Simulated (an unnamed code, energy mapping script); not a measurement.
## NaFeO2: energy mapping under PBEsol+U (5.4 eV)

Aim: the exchange couplings of NaFeO2 from the energies of a few collinear orders, and the ordering temperature that they give.

Calculated with the unnamed code; PBEsol with U = 5.4 eV on Fe d, ortho-atomic projectors, SCF threshold 1e-09 eV, JTH files; plane waves, U on orthogonalised atomic orbitals unless named otherwise, collinear spin, no spin–orbit coupling.

This is a report of a sequence of runs, with most program output left out.

The database entry behind the starting cell differs from later determinations by our own check (an axis about 1.0 % short against later determinations), so it need not match the best structure at ambient conditions.

### 1. Set-up

It takes space group R-3m (No. 166, trigonal). Conventional cell: a = 3.019 Å, b = 3.019 Å, c = 15.934 Å, α = 90.00°, β = 90.00°, γ = 120.00°. Na has 6 O at 2.49 Å nearest. Fe has 6 O at 1.95 Å nearest. Nearest to O lie 3 Fe at 1.95 Å and 3 Na at 2.49 Å. Farther neighbours and most contacts between anions are not listed.

The U corrects the self-interaction that lets semilocal functionals spread d and f electrons too far. Its value here is typed, not computed. Settings are also changed on purpose: SCF threshold 1e-09 eV, JTH files.

### 2. Seed run in the crystal's own cell

A corrected shell can settle in several orbital fillings. One parallel run, with an occupation width a fifth wider than the orders use, therefore is to supply the occupation matrices.

Contents of input.yaml:

```yaml
crystal:
  lattice:
    - [1.509368872, 0.871434525, 5.311356463]
    - [-1.509368872, 0.871434525, 5.311356463]
    - [0.0, -1.742869049, 5.311356463]
  atoms:
    - { symbol: Na, position: [0.0, 0.0, 0.0] }
    - { symbol: Fe, position: [0.5, 0.5, 0.5], spin: 4.0 }
    - { symbol: O, position: [0.778, 0.778, 0.778] }
    - { symbol: O, position: [0.222, 0.222, 0.222] }
magnetization:
  spin_polarized: true
kpoints:
  mp_grid: { grid: [10, 10, 10] }
hamiltonian:
  xc: pbesol
  hubbard:
    sites: [{ species: Fe, l: d, u_eff: 5.4 }]
    projectors: ortho-atomic
  pseudopotentials: { kind: paw, source: jth }
scf:
  occupations: { method: fermi_dirac, width: 0.06 }
  convergence: { dr2_threshold: 1.0e-09 }
output:
  eigenvalues: true
```

Started as:

```sh
dft run input.yaml --threads 4 --pin off --max-ram 8192MiB --backend cpu --events-out ev --progress --plain --runs-dir out
```

The job ended after 0.03 s (4 threads of Arm Neoverse V1, shared host; peak memory 0.037 GiB).

The input was rejected at the start.

The program's message: “Error: inconsistent input (hamiltonian.pseudopotentials.source, hamiltonian.xc, hamiltonian.pseudopotentials.xc_functional): this build's library has no table of `source: jth` for `kind: paw` and the …”

No matrices came of it, so the orders below start without them.

### 3. Order 1: parallel, cell A of 8 atoms

Each cell gets its own parallel run on the same mesh, so that most of the mesh error cancels in the differences.

input.yaml, the sections that differ from step 2:

```yaml
crystal:
  lattice:
    - [-1.509368872, 2.614303574, 0.0]
    - [-4.528106616, -2.614303574, 0.0]
    - [1.509368872, 0.871434525, 5.311356463]
  atoms:
    - { symbol: Na, position: [0.5, 0.5, 0.0] }
    - { symbol: Na, position: [0.0, 0.0, 0.0] }
    - { symbol: Fe, position: [0.5, 0.0, 0.5], spin: 4.0 }
    - { symbol: Fe, position: [0.0, 0.5, 0.5], spin: 4.0 }
    - { symbol: O, position: [0.5, 0.278, 0.334] }
    - { symbol: O, position: [0.0, 0.778, 0.334] }
    - { symbol: O, position: [0.5, 0.722, 0.666] }
    - { symbol: O, position: [0.0, 0.222, 0.666] }
kpoints:
  mp_grid: { grid: [9, 5, 5] }
scf:
  occupations: { method: fermi_dirac, width: 0.05 }
  convergence: { dr2_threshold: 1.0e-09 }
# magnetization, hamiltonian, output: as in step 2
```

The job ended after 0.03 s (4 threads; peak memory 0.037 GiB).

The input was rejected at the start.

The program's message: “Error: inconsistent input (hamiltonian.pseudopotentials.source, hamiltonian.xc, hamiltonian.pseudopotentials.xc_functional): this build's library has no table of `source: jth` for `kind: paw` and the …”

### 4. Order 2: parallel, cell B of 12 atoms

A new cell needs its own zero of energy.

input.yaml, the sections that differ from step 3:

```yaml
crystal:
  lattice:
    - [-4.528106616, -2.614303574, 0.0]
    - [-4.528106616, 2.614303574, 0.0]
    - [-1.509368872, -0.871434525, -5.311356463]
  atoms:
    - { symbol: Na, position: [0.666666667, 0.666666667, 0.0] }
    - { symbol: Na, position: [0.333333333, 0.333333333, 0.0] }
    - { symbol: Na, position: [0.0, 0.0, 0.0] }
    - { symbol: Fe, position: [0.166666667, 0.666666667, 0.5], spin: 4.0 }
    - { symbol: Fe, position: [0.833333333, 0.333333333, 0.5], spin: 4.0 }
    - { symbol: Fe, position: [0.5, 0.0, 0.5], spin: 4.0 }
    - { symbol: O, position: [0.444666667, 0.666666667, 0.666] }
    - { symbol: O, position: [0.111333333, 0.333333333, 0.666] }
    - { symbol: O, position: [0.778, 0.0, 0.666] }
    - { symbol: O, position: [0.888666667, 0.666666667, 0.334] }
    - { symbol: O, position: [0.555333333, 0.333333333, 0.334] }
    - { symbol: O, position: [0.222, 0.0, 0.334] }
kpoints:
  mp_grid: { grid: [6, 6, 5] }
# magnetization, hamiltonian, scf, output: as in step 3
```

The job ended after 0.03 s (4 threads; peak memory 0.037 GiB).

The program refused the input before any cycle.

The program's message: “Error: inconsistent input (hamiltonian.pseudopotentials.source, hamiltonian.xc, hamiltonian.pseudopotentials.xc_functional): this build's library has no table of `source: jth` for `kind: paw` and the …”

### 5. Parallel start in cell C (8 atoms)

The parallel order again, as the reference for this cell.

input.yaml, the sections that differ from step 4:

```yaml
crystal:
  lattice:
    - [-3.018737744, 0.0, 0.0]
    - [0.0, 5.228607148, 0.0]
    - [1.509368872, -0.871434525, -5.311356463]
  atoms:
    - { symbol: Na, position: [0.0, 0.0, 0.0] }
    - { symbol: Na, position: [0.5, 0.5, 0.0] }
    - { symbol: Fe, position: [0.25, 0.75, 0.5], spin: 4.0 }
    - { symbol: Fe, position: [0.75, 0.25, 0.5], spin: 4.0 }
    - { symbol: O, position: [0.833, 0.611, 0.666] }
    - { symbol: O, position: [0.333, 0.111, 0.666] }
    - { symbol: O, position: [0.667, 0.889, 0.334] }
    - { symbol: O, position: [0.167, 0.389, 0.334] }
kpoints:
  mp_grid: { grid: [9, 5, 9] }
# magnetization, hamiltonian, scf, output: as in step 4
```

Wall time 0.03 s (4 threads); peak memory 0.037 GiB.

The program refused the input before any cycle.

The program's message: “Error: inconsistent input (hamiltonian.pseudopotentials.source, hamiltonian.xc, hamiltonian.pseudopotentials.xc_functional): this build's library has no table of `source: jth` for `kind: paw` and the …”

### 6. Run 4 (parallel; cell D, 8 atoms)

input.yaml, the sections that differ from step 5:

```yaml
crystal:
  lattice:
    - [1.509368872, -2.614303574, 0.0]
    - [3.018737744, 0.0, 0.0]
    - [1.509368872, -0.871434524, 10.622712926]
  atoms:
    - { symbol: Na, position: [0.0, 0.0, 0.0] }
    - { symbol: Na, position: [0.5, 0.5, 0.5] }
    - { symbol: Fe, position: [0.75, 0.75, 0.75], spin: 4.0 }
    - { symbol: Fe, position: [0.25, 0.25, 0.25], spin: 4.0 }
    - { symbol: O, position: [0.611, 0.611, 0.167] }
    - { symbol: O, position: [0.111, 0.111, 0.667] }
    - { symbol: O, position: [0.889, 0.889, 0.333] }
    - { symbol: O, position: [0.389, 0.389, 0.833] }
kpoints:
  mp_grid: { grid: [10, 10, 10] }
# magnetization, hamiltonian, scf, output: as in step 5
```

Run time: 0.03 s. Hardware: 4 threads; peak memory 0.037 GiB.

The program refused the input before any cycle.

The program's message: “Error: inconsistent input (hamiltonian.pseudopotentials.source, hamiltonian.xc, hamiltonian.pseudopotentials.xc_functional): this build's library has no table of `source: jth` for `kind: paw` and the …”

### 7. Parallel start in cell E (12 atoms)

input.yaml, the sections that differ from step 6:

```yaml
crystal:
  lattice:
    - [-3.018737744, 0.0, 0.0]
    - [-1.509368872, 0.871434525, 5.311356463]
    - [-1.509368872, 7.842910722, 0.0]
  atoms:
    - { symbol: Na, position: [0.0, 0.0, 0.0] }
    - { symbol: Na, position: [0.333333333, 0.0, 0.333333333] }
    - { symbol: Na, position: [0.666666667, 0.0, 0.666666667] }
    - { symbol: Fe, position: [0.333333333, 0.5, 0.833333333], spin: 4.0 }
    - { symbol: Fe, position: [0.666666667, 0.5, 0.166666667], spin: 4.0 }
    - { symbol: Fe, position: [0.0, 0.5, 0.5], spin: 4.0 }
    - { symbol: O, position: [0.962666667, 0.334, 0.740666667] }
    - { symbol: O, position: [0.296, 0.334, 0.074] }
    - { symbol: O, position: [0.629333333, 0.334, 0.407333333] }
    - { symbol: O, position: [0.704, 0.666, 0.926] }
    - { symbol: O, position: [0.037333333, 0.666, 0.259333333] }
    - { symbol: O, position: [0.370666667, 0.666, 0.592666667] }
kpoints:
  mp_grid: { grid: [9, 9, 9] }
# magnetization, hamiltonian, scf, output: as in step 6
```

Run time: 0.03 s. Hardware: 4 threads; peak memory 0.037 GiB.

The input was rejected at the start.

The program's message: “Error: inconsistent input (hamiltonian.pseudopotentials.source, hamiltonian.xc, hamiltonian.pseudopotentials.xc_functional): this build's library has no table of `source: jth` for `kind: paw` and the …”

### 8. Mapping onto a Heisenberg model

Each energy difference is a sum of couplings weighted by the pairs that the order reverses. A few near shells are fitted to the differences by least squares. Energies are those extrapolated to zero occupation width, not the free energies F.

No pair of orders in one cell converged with its signs kept, so no coupling can be fitted.

### 9. What came out

| Quantity | Value |
| --- | --- |
| couplings | not obtained |

The program refused these inputs, so nothing was computed.

[Logs and program files are shortened in this print: banners, set-up blocks, solver, clock and traceback lines can be left out without a mark of their own.]

[Logs are printed without paths, hosts, clocks, repeated set-up lines and the standing remarks that a program may print on its own settings, such as how far it seeks lower states.]

[Hosts, paths, dates, database ids (printed as entryN), source tags and the programs' standing remarks are cut or masked in the printed files.]

[Where a cell is said to come from a database of computed structures, the database is the Materials Project.]
